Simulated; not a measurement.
# Preparing EuAl2S4 (Cccm) as a host crystal, part 2 of 4

Aim: the runs on the perfect crystal EuAl2S4 (Cccm) that a defect calculation needs first.

Plane-wave PAW DFPT, PBEsol+U; dielectric tensors, Born charges and zone-centre modes of the host; PAW set soft_1 (the session's first sound run).

So far. Step 2 (Dielectric tensors of the host): The principal values of the electronic dielectric tensor are 5.05, 5.06 and 5.42. The principal values of the static dielectric tensor are 8.33, 8.87 and 9.58.

## 3. Defect free supercell relaxed in its symmetry

This cell, the one that will hold the defects, is built from the relaxed host. Its coarser k-points can move the atoms a little, so it is relaxed from the symmetric sites, as the reference for the test of stability.

This step: plane-wave PAW DFT, PBEsol+U; relaxation of the defect-free supercell in its symmetry; PAW set soft_1.

System of this step: EuAl2S4 (Cccm). The cell holds 56 atoms: 8 Eu, 16 Al and 32 S. Its edges and angles: a = 14.560 Å, b = 11.898 Å, c = 11.856 Å, α = 75.6°, β = 52.3°, γ = 52.1°.

Contents of pristine.symmetric/input.yaml:

```yaml
crystal:
  lattice:
    - [0.0, 10.2707721416, 10.3194351751]
    - [5.9215512578, 0.0, 10.3194351751]
    - [5.9215512578, 10.2707721416, 0.0]
  atoms:
    - { symbol: Eu, position: [0.375, 0.875, 0.125], spin: 7.0 }
    - { symbol: Eu, position: [0.375, 0.875, 0.625], spin: 7.0 }
    - { symbol: Eu, position: [0.875, 0.375, 0.125], spin: 7.0 }
    - { symbol: Eu, position: [0.875, 0.375, 0.625], spin: 7.0 }
    - { symbol: Eu, position: [0.125, 0.625, 0.375], spin: -7.0 }
    - { symbol: Eu, position: [0.125, 0.625, 0.875], spin: -7.0 }
    - { symbol: Eu, position: [0.625, 0.125, 0.375], spin: -7.0 }
    - { symbol: Eu, position: [0.625, 0.125, 0.875], spin: -7.0 }
    - { symbol: Al, position: [0.1184905565, 0.8815094433, 0.1197392347] }
    - { symbol: Al, position: [0.1184905565, 0.8815094433, 0.6197392347] }
    - { symbol: Al, position: [0.6184905565, 0.3815094433, 0.1197392347] }
    - { symbol: Al, position: [0.6184905565, 0.3815094433, 0.6197392347] }
    - { symbol: Al, position: [0.3815094433, 0.6184905565, 0.3802607655] }
    - { symbol: Al, position: [0.3815094433, 0.6184905565, 0.8802607655] }
    - { symbol: Al, position: [0.8815094433, 0.1184905565, 0.3802607655] }
    - { symbol: Al, position: [0.8815094433, 0.1184905565, 0.8802607655] }
    - { symbol: Al, position: [0.3697392347, 0.1302607655, 0.3684905565] }
    - { symbol: Al, position: [0.3697392347, 0.1302607655, 0.8684905565] }
    - { symbol: Al, position: [0.8697392347, 0.6302607655, 0.3684905565] }
    - { symbol: Al, position: [0.8697392347, 0.6302607655, 0.8684905565] }
    - { symbol: Al, position: [0.1302607655, 0.3697392347, 0.1315094433] }
    - { symbol: Al, position: [0.1302607655, 0.3697392347, 0.6315094433] }
    - { symbol: Al, position: [0.6302607655, 0.8697392347, 0.1315094433] }
    - { symbol: Al, position: [0.6302607655, 0.8697392347, 0.6315094433] }
    - { symbol: S, position: [0.3242718811, 0.6757281198, 0.0918856406] }
    - { symbol: S, position: [0.3242718811, 0.6757281198, 0.5918856406] }
    - { symbol: S, position: [0.8242718811, 0.1757281198, 0.0918856406] }
    - { symbol: S, position: [0.8242718811, 0.1757281198, 0.5918856406] }
    - { symbol: S, position: [0.1757281198, 0.8242718811, 0.4081143586] }
    - { symbol: S, position: [0.1757281198, 0.8242718811, 0.9081143586] }
    - { symbol: S, position: [0.6757281198, 0.3242718811, 0.4081143586] }
    - { symbol: S, position: [0.6757281198, 0.3242718811, 0.9081143586] }
    - { symbol: S, position: [0.3418856406, 0.1581143586, 0.0742718811] }
    - { symbol: S, position: [0.3418856406, 0.1581143586, 0.5742718811] }
    - { symbol: S, position: [0.8418856406, 0.6581143586, 0.0742718811] }
    - { symbol: S, position: [0.8418856406, 0.6581143586, 0.5742718811] }
    - { symbol: S, position: [0.1581143586, 0.3418856406, 0.4257281198] }
    - { symbol: S, position: [0.1581143586, 0.3418856406, 0.9257281198] }
    - { symbol: S, position: [0.6581143586, 0.8418856406, 0.4257281198] }
    - { symbol: S, position: [0.6581143586, 0.8418856406, 0.9257281198] }
    - { symbol: S, position: [0.4166894335, 0.9166894335, 0.3333105665] }
    - { symbol: S, position: [0.4166894335, 0.9166894335, 0.8333105665] }
    - { symbol: S, position: [0.9166894335, 0.4166894335, 0.3333105665] }
    - { symbol: S, position: [0.9166894335, 0.4166894335, 0.8333105665] }
    - { symbol: S, position: [0.0833105665, 0.0833105665, 0.1666894335] }
    - { symbol: S, position: [0.0833105665, 0.0833105665, 0.6666894335] }
    - { symbol: S, position: [0.5833105665, 0.5833105665, 0.1666894335] }
    - { symbol: S, position: [0.5833105665, 0.5833105665, 0.6666894335] }
    - { symbol: S, position: [0.083310566, 0.583310566, 0.166689434] }
    - { symbol: S, position: [0.083310566, 0.583310566, 0.666689434] }
    - { symbol: S, position: [0.583310566, 0.083310566, 0.166689434] }
    - { symbol: S, position: [0.583310566, 0.083310566, 0.666689434] }
    - { symbol: S, position: [0.416689434, 0.416689434, 0.333310566] }
    - { symbol: S, position: [0.416689434, 0.416689434, 0.833310566] }
    - { symbol: S, position: [0.916689434, 0.916689434, 0.333310566] }
    - { symbol: S, position: [0.916689434, 0.916689434, 0.833310566] }
magnetization:
  spin_polarized: true
  initial_magnetization: 0
  spin_locking: { lock_magnetization: hard }
basis:
  ecutwfc: 420
  xc_grid: 2
hamiltonian:
  xc: pbesol
  hubbard:
    sites: [{ species: Eu, l: f, u_eff: 6.0 }]
    projectors: ortho-atomic
  pseudopotentials: { kind: paw, paw: { folder: soft_1 }, xc_functional: pbe }
kpoints:
  mp_grid: { grid: [1, 1, 1] }
scf:
  occupations: { method: fermi_dirac, width: 0.01 }
  max_iter: 100
  lower_state_search: "off"
output:
  forces: true
relax:
  f_tol: 0.015
  max_steps: 60
  escape_saddle: false
checkpoint:
  write: "../pristine.symmetric.run"
  compress: false
  write_wavefunctions: false
  write_every: 100000
```

The run is started by

```console
> dft run input.yaml --threads 4 --pin off --max-ram 9420MiB --backend cpu --events-out ev --progress --plain --runs-dir out
```

Numbers of over 12 decimals in the logs are rounded to 6 here.

The log of the run:

```text
[...]
Crystal: 56 atoms, lattice volume = 1255.233 Å³
Basis set: ecut = 420 eV, 24579 PW (Γ), exchange–correlation on 200×160×160 points (8 copies of the dense FFT grid, shifted against one another)
Bands: 244, of which v1, the nominal top of the filled ones, is band 188 counted from 1 (187 counted from 0)
Symmetry: 16 space group operations
[...]
k-points: 1
[...]
Starting moments: Σ|m| = 56 μB on 8 of 56 sites
[...]
SCF iter   1: F=—  HF=-106096.985756 eV  |F-HF|=—  |Δ(HF+E_count)|=         —  Δρ=1.29e-1 (↑1.29e-1 ↓1.29e-1)  dr2=3.50e1  dr2_m=1.84e2  M=0.000 μB ∫|m|=58.229 μB  β_m=0.30  ethr=3.10e-3  ⟨swp⟩=11.0  Hψ=2644  notcnv=0  defer=64
[...]
SCF iter   9: F=-106107.164923 eV  HF=-106107.164920 eV  |F-HF|=2.56e-6  |Δ(HF+E_count)|=   3.33e-5  Δρ=7.43e-6 (↑5.06e-6 ↓7.43e-6)  dr2=1.71e-6  dr2_m=1.04e-7  M=0.000 μB ∫|m|=56.980 μB  ethr=1.50e-9  ⟨swp⟩=5.0  Hψ=1742  notcnv=0
SCF 1 converged in 9 iterations: F = -106107.164923 eV  dr2 = 1.71e-6
[...]
relax step   1: F+E_penalty+E_count = -106107.16492292 eV  Δ(F+E_penalty+E_count) = +0.000e0 eV  max|allowed force component| = 1.506e-2 eV/Å  Δτ_max = 0.0000 Å  (9 SCF iters, dr2 threshold 5.63e-6 eV, accepted)
[...]
SCF iter   6: F=-106107.165268 eV  HF=-106107.165268 eV  |F-HF|=1.40e-9  |Δ(HF+E_count)|=   3.96e-9  Δρ=4.12e-7 (↑4.10e-7 ↓4.12e-7)  dr2=1.83e-8  dr2_m=2.34e-11  M=0.000 μB ∫|m|=56.980 μB  ethr=2.66e-11  ⟨swp⟩=4.0  Hψ=1397  notcnv=0
SCF 2 converged in 6 iterations: F = -106107.165268 eV  dr2 = 1.83e-8
relax step   2: F+E_penalty+E_count = -106107.16526826 eV  Δ(F+E_penalty+E_count) = -3.453e-4 eV  max|allowed force component| = 9.001e-3 eV/Å  Δτ_max = 0.0015 Å  (6 SCF iters, accepted)
NSCF: frozen V_eff on 1 k-points
the band table was solved once a step of the walk had ended and its energy, with any forces and stress, was formed, with the checks that follow a solve (2180 applications of the Hamiltonian). They found nothing against the state; [...]
SCF converged after 6 iterations
[...]
Magnetization: 0.0000 μB (188.0000 up, 188.0000 down)
Absolute magnetization: 56.9798 μB (∫|ρ↑−ρ↓|, with the PAW one-centre terms)
[...]
Per-site moments (μB) at R_I (Å): [(6.895857, 1.257486), (6.895857, 1.257486), (6.895857, 1.257486), [... 53 left out ...]
Free energy (F): -106107.165268 eV
[...]
Internal energy: -106107.165268 eV  (E = F + TS)
E sigma→0 (E₀):  -106107.165268 eV
Fermi energy:    7.189589 (↑ 7.189590, ↓ 7.189588) eV
[...]
--- Forces (eV/Å), atoms counted from 1 ---
  atom   1  Eu    -0.00000000    -0.00000000     0.00000000
  atom   2  Eu    -0.00000000    -0.00000000    -0.00000000
  atom   3  Eu    -0.00000000     0.00000000     0.00000000
  atom   4  Eu    -0.00000000     0.00000000     0.00000000
  atom   5  Eu     0.00000000    -0.00000000     0.00000000
  atom   6  Eu    -0.00000000    -0.00000000     0.00000000
  atom   7  Eu    -0.00000000    -0.00000000     0.00000000
  atom   8  Eu    -0.00000000    -0.00000000     0.00000000
  atom   9  Al     0.00134901     0.00900104     0.00000872
  atom  10  Al     0.00134901     0.00900104     0.00000872
  atom  11  Al     0.00134901     0.00900104     0.00000872
  atom  12  Al     0.00134901     0.00900104     0.00000872
  atom  13  Al    -0.00134901    -0.00900104     0.00000872
  atom  14  Al    -0.00134901    -0.00900104     0.00000872
  atom  15  Al    -0.00134901    -0.00900104     0.00000872
  atom  16  Al    -0.00134901    -0.00900104     0.00000872
  atom  17  Al    -0.00134901     0.00900104    -0.00000872
  atom  18  Al    -0.00134901     0.00900104    -0.00000872
  atom  19  Al    -0.00134901     0.00900104    -0.00000872
  atom  20  Al    -0.00134901     0.00900104    -0.00000872
  atom  21  Al     0.00134901    -0.00900104    -0.00000872
  atom  22  Al     0.00134901    -0.00900104    -0.00000872
  atom  23  Al     0.00134901    -0.00900104    -0.00000872
  atom  24  Al     0.00134901    -0.00900104    -0.00000872
  atom  25  S      0.00346260    -0.00558106    -0.00001129
  atom  26  S      0.00346260    -0.00558106    -0.00001129
  atom  27  S      0.00346260    -0.00558106    -0.00001129
  atom  28  S      0.00346260    -0.00558106    -0.00001129
  atom  29  S     -0.00346260     0.00558106    -0.00001129
  atom  30  S     -0.00346260     0.00558106    -0.00001129
  atom  31  S     -0.00346260     0.00558106    -0.00001129
  atom  32  S     -0.00346260     0.00558106    -0.00001129
  atom  33  S     -0.00346260    -0.00558106     0.00001129
  atom  34  S     -0.00346260    -0.00558106     0.00001129
  atom  35  S     -0.00346260    -0.00558106     0.00001129
  atom  36  S     -0.00346260    -0.00558106     0.00001129
  atom  37  S      0.00346260     0.00558106     0.00001129
  atom  38  S      0.00346260     0.00558106     0.00001129
  atom  39  S      0.00346260     0.00558106     0.00001129
  atom  40  S      0.00346260     0.00558106     0.00001129
[...]
atom  45  S     -0.00000000     0.00000000     0.00079372
  atom  46  S     -0.00000000     0.00000000     0.00079372
  atom  47  S     -0.00000000     0.00000000     0.00079372
  atom  48  S     -0.00000000     0.00000000     0.00079372
  atom  49  S     -0.00000000     0.00000000     0.00081224
  atom  50  S     -0.00000000     0.00000000     0.00081224
  atom  51  S     -0.00000000     0.00000000     0.00081224
  atom  52  S     -0.00000000     0.00000000     0.00081224
  atom  53  S     -0.00000000     0.00000000    -0.00081224
  atom  54  S     -0.00000000     0.00000000    -0.00081224
  atom  55  S     -0.00000000     0.00000000    -0.00081224
  atom  56  S     -0.00000000     0.00000000    -0.00081224
  max |Σ_I F_I| component: 1.73e-18 eV/Å
--- Band table (eV) ---
[...]
Occupation matrices written to <dir>
--- Relaxed structure (2 steps of the walk, 2 accepted, 0 SCFs on fresh bases) ---
  F+E_penalty+E_count = -106107.16526826 eV   max|allowed force component| = 9.001e-3 eV/Å
  atoms:
    - { symbol: Eu, position: [0.375000, 0.875000, 0.125000] }
    - { symbol: Eu, position: [0.375, 0.875, 0.625] }
    - { symbol: Eu, position: [0.875000, 0.375, 0.125] }
    - { symbol: Eu, position: [0.875000, 0.375, 0.625000] }
    - { symbol: Eu, position: [0.125000, 0.625, 0.375] }
    - { symbol: Eu, position: [0.125, 0.625, 0.875] }
    - { symbol: Eu, position: [0.625000, 0.125000, 0.375000] }
    - { symbol: Eu, position: [0.625, 0.125000, 0.875000] }
    - { symbol: Al, position: [0.118623, 0.881377, 0.119732] }
    - { symbol: Al, position: [0.118623, 0.881377, 0.619732] }
    - { symbol: Al, position: [0.618623, 0.381377, 0.119732] }
    - { symbol: Al, position: [0.618623, 0.381377, 0.619732] }
    - { symbol: Al, position: [0.381377, 0.618623, 0.380268] }
    - { symbol: Al, position: [0.381377, 0.618623, 0.880268] }
    - { symbol: Al, position: [0.881377, 0.118623, 0.380268] }
    - { symbol: Al, position: [0.881377, 0.118623, 0.880268] }
    - { symbol: Al, position: [0.369732, 0.130268, 0.368623] }
    - { symbol: Al, position: [0.369732, 0.130268, 0.868623] }
    - { symbol: Al, position: [0.869732, 0.630268, 0.368623] }
    - { symbol: Al, position: [0.869732, 0.630268, 0.868623] }
    - { symbol: Al, position: [0.130268, 0.369732, 0.131377] }
    - { symbol: Al, position: [0.130268, 0.369732, 0.631377] }
    - { symbol: Al, position: [0.630268, 0.869732, 0.131377] }
    - { symbol: Al, position: [0.630268, 0.869732, 0.631377] }
    - { symbol: S, position: [0.324364, 0.675636, 0.091816] }
    - { symbol: S, position: [0.324364, 0.675636, 0.591816] }
    - { symbol: S, position: [0.824364, 0.175636, 0.091816] }
    - { symbol: S, position: [0.824364, 0.175636, 0.591816] }
    - { symbol: S, position: [0.175636, 0.824364, 0.408184] }
    - { symbol: S, position: [0.175636, 0.824364, 0.908184] }
    - { symbol: S, position: [0.675636, 0.324364, 0.408184] }
    - { symbol: S, position: [0.675636, 0.324364, 0.908184] }
    - { symbol: S, position: [0.341816, 0.158184, 0.074364] }
    - { symbol: S, position: [0.341816, 0.158184, 0.574364] }
    - { symbol: S, position: [0.841816, 0.658184, 0.074364] }
    - { symbol: S, position: [0.841816, 0.658184, 0.574364] }
    - { symbol: S, position: [0.158184, 0.341816, 0.425636] }
    - { symbol: S, position: [0.158184, 0.341816, 0.925636] }
    - { symbol: S, position: [0.658184, 0.841816, 0.425636] }
    - { symbol: S, position: [0.658184, 0.841816, 0.925636] }
    - { symbol: S, position: [0.416754, 0.916754, 0.333246] }
    - { symbol: S, position: [0.416754, 0.916754, 0.833246] }
    - { symbol: S, position: [0.916754, 0.416754, 0.333246] }
    - { symbol: S, position: [0.916754, 0.416754, 0.833246] }
    - { symbol: S, position: [0.083246, 0.083246, 0.166754] }
    - { symbol: S, position: [0.083246, 0.083246, 0.666754] }
    - { symbol: S, position: [0.583246, 0.583246, 0.166754] }
    - { symbol: S, position: [0.583246, 0.583246, 0.666754] }
    - { symbol: S, position: [0.083246, 0.583246, 0.166754] }
    - { symbol: S, position: [0.083246, 0.583246, 0.666754] }
    - { symbol: S, position: [0.583246, 0.083246, 0.166754] }
    - { symbol: S, position: [0.583246, 0.083246, 0.666754] }
    - { symbol: S, position: [0.416754, 0.416754, 0.333246] }
    - { symbol: S, position: [0.416754, 0.416754, 0.833246] }
    - { symbol: S, position: [0.916754, 0.916754, 0.333246] }
    - { symbol: S, position: [0.916754, 0.916754, 0.833246] }
```

Wall time 42 s (4 threads of Arm Neoverse V1, shared host); peak memory 2.2 GiB.

No atom moved by 0.005 Å in the relaxation.

Numbers from this step:

```
integral of the absolute spin density : 56.98 μB
spin contamination                    : 28.07
```

Site moment by element, in μB:

```
element  atoms  mean  spread (r.m.s.)  least  largest
     Eu      8  0.00             6.90  -6.90     6.90
     Al     16  0.00             0.00   0.00     0.00
      S     32  0.00             0.01  -0.01     0.01
```

The atoms farthest from the mean of their element:

```
atom         x, y, z (Å)  site moment (μB)
 Eu1   5.92, 5.14, 12.90              6.90
 Eu3  2.96, 10.27, 12.90              6.90
 Eu4  5.92, 15.41, 12.90              6.90
 Eu5    5.92, 5.14, 7.74             -6.90
 Eu6   8.88, 10.27, 7.74             -6.90
 Eu2  8.88, 10.27, 12.90              6.90
 Eu8   5.92, 15.41, 7.74             -6.90
 Eu7   2.96, 10.27, 7.74             -6.90
```

(Continued in part 3 of 4.)

[Logs are printed without paths, hosts, clocks, repeated set-up lines and the standing remarks that a program may print on its own settings, such as how far it seeks lower states.]

[Hosts, paths, dates, database ids (printed as entryN), source tags and the programs' standing remarks are cut or masked in the printed files.]

[Runs of the host that timed out are not shown.]

[For some hosts the program warned that the k-mesh of the response run may be too coarse for force constants and the static dielectric constant; such warnings are not always shown.]
